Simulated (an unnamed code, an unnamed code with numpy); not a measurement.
# BaTiO3 (Barioperovskite): Seebeck coefficient, 300 K against p-type doping, fitted and tested on a withheld row

System: BaTiO3 (Barioperovskite), 1 Ba, 1 Ti and 3 O in the cell, space group Amm2. Cell as run: a = 3.950, b = 4.008, c = 4.008 Å, angles 89.8, 90.0, 90.0°, 5 atoms. From the study “Band extrema and thermoelectric coefficients of BaTiO3 (Barioperovskite)”.

Method: DFT PBEsol, scalar-relativistic, plane waves, PAW; PAW set soft_1 (unnamed code). Settings shared by all rows: cutoff 600 eV. At 300 K and 1e18 cm⁻³ the electrons give a Lorenz number of 2.24e-8 V²/K², against 1.86e-8 for one parabolic band: non-parabolic or further bands raise it, and so does an edge that the interpolation resolves poorly, so the value is rough. Semilocal functionals usually give gaps that are too small, and light masses that are too light along with them. Spin–orbit coupling is left out, which can shift and split bands of the heavier elements.

Boltzmann transport in rigid bands with a constant relaxation time, without phonon drag. Mean of the diagonal.

Computed values, one withheld:

| p-type doping (cm⁻³) | Seebeck coefficient, 300 K (μV/K) |
| --- | --- |
| 1.000e17 | 911.7 |
| 1.000e18 | 713.3 |
| 3.000e18 | 618.7 |
| 1.000e19 | ? |
| 3.000e19 | 421.0 |
| 1.000e20 | 319.0 |
| 3.000e20 | 228.6 |
| 1.000e21 | 135.7 |

Q: What Seebeck coefficient, 300 K should the row at p-type doping = 1.000e19 cm⁻³ hold? Fit a suitable law to the other rows.

**Law.** For a non-degenerate semiconductor the Seebeck coefficient moves by (k/e) ln 10 = 198 μV/K for each decade of carriers, a straight line in log10 n. Only rows with |S| over 200 μV/K (a picked bound, near the onset of degeneracy) and past any maximum of |S| are used. In symbols, S = c0 + c1 log10 n, with Seebeck coefficient, 300 K in μV/K.

**Fit.** Least squares on 6 rows: the means are 18.9052 for log10 n and 535.383 for the value; the sums about the means are Sxx = 8.62863 and Sxy = -1698.19. So c1 = Sxy/Sxx = -196.809 and c0 = 535.383 − c1 × 18.9052 = 4256.08.

| p-type doping (cm⁻³) | log10 n | computed | fit | computed − fit |
| --- | --- | --- | --- | --- |
| 1.000e17 | 17 | 911.7 | 910.33 | 1.37 |
| 1.000e18 | 18 | 713.3 | 713.52 | -0.22 |
| 3.000e18 | 18.477 | 618.7 | 619.64 | -0.94 |
| 3.000e19 | 19.477 | 421.0 | 422.83 | -1.83 |
| 1.000e20 | 20 | 319.0 | 319.90 | -0.90 |
| 3.000e20 | 20.477 | 228.6 | 226.02 | 2.58 |

The slope is -197 μV/K a decade, 99 % of the non-degenerate 198.

**Prediction.** At p-type doping = 1.000e19 cm⁻³, log10 n = 19, so the law predicts 516.71 μV/K. The computed value is 515.1 μV/K, 1.61 below the prediction (0.3 % of it). The row lies between fitted rows, so this is an interpolation. The miss is about equal to the rms residual of the fit, 1.51.

Wall times in the study that this comes from, which may hold more runs than are used here (unnamed code, PBEsol, BaTiO3, 5 atoms, cutoff 600 eV), all on 8 threads of Arm Neoverse V2, shared host:

| run | k-mesh | dense mesh | runs | wall time |
| --- | --- | --- | --- | --- |
| SCF | 4×4×4 | – | 1 | 0.95 s |
| cell relaxation | 6×6×6 | – | 2 | 7.5 to 18 s each |
| SCF, dense-mesh levels and bands, from a saved state | 6×6×6 | 8×8×8 | 1 | 6.5 s |
| SCF and states at listed k-points, from a saved state | 6×6×6 | – | 1 | 7 s |

Each time is that of one step. Some steps read the files of earlier runs, which need not all be listed here.

[Hosts, paths, dates, database ids (printed as entryN), source tags and the programs' standing remarks are cut or masked in the printed files.]
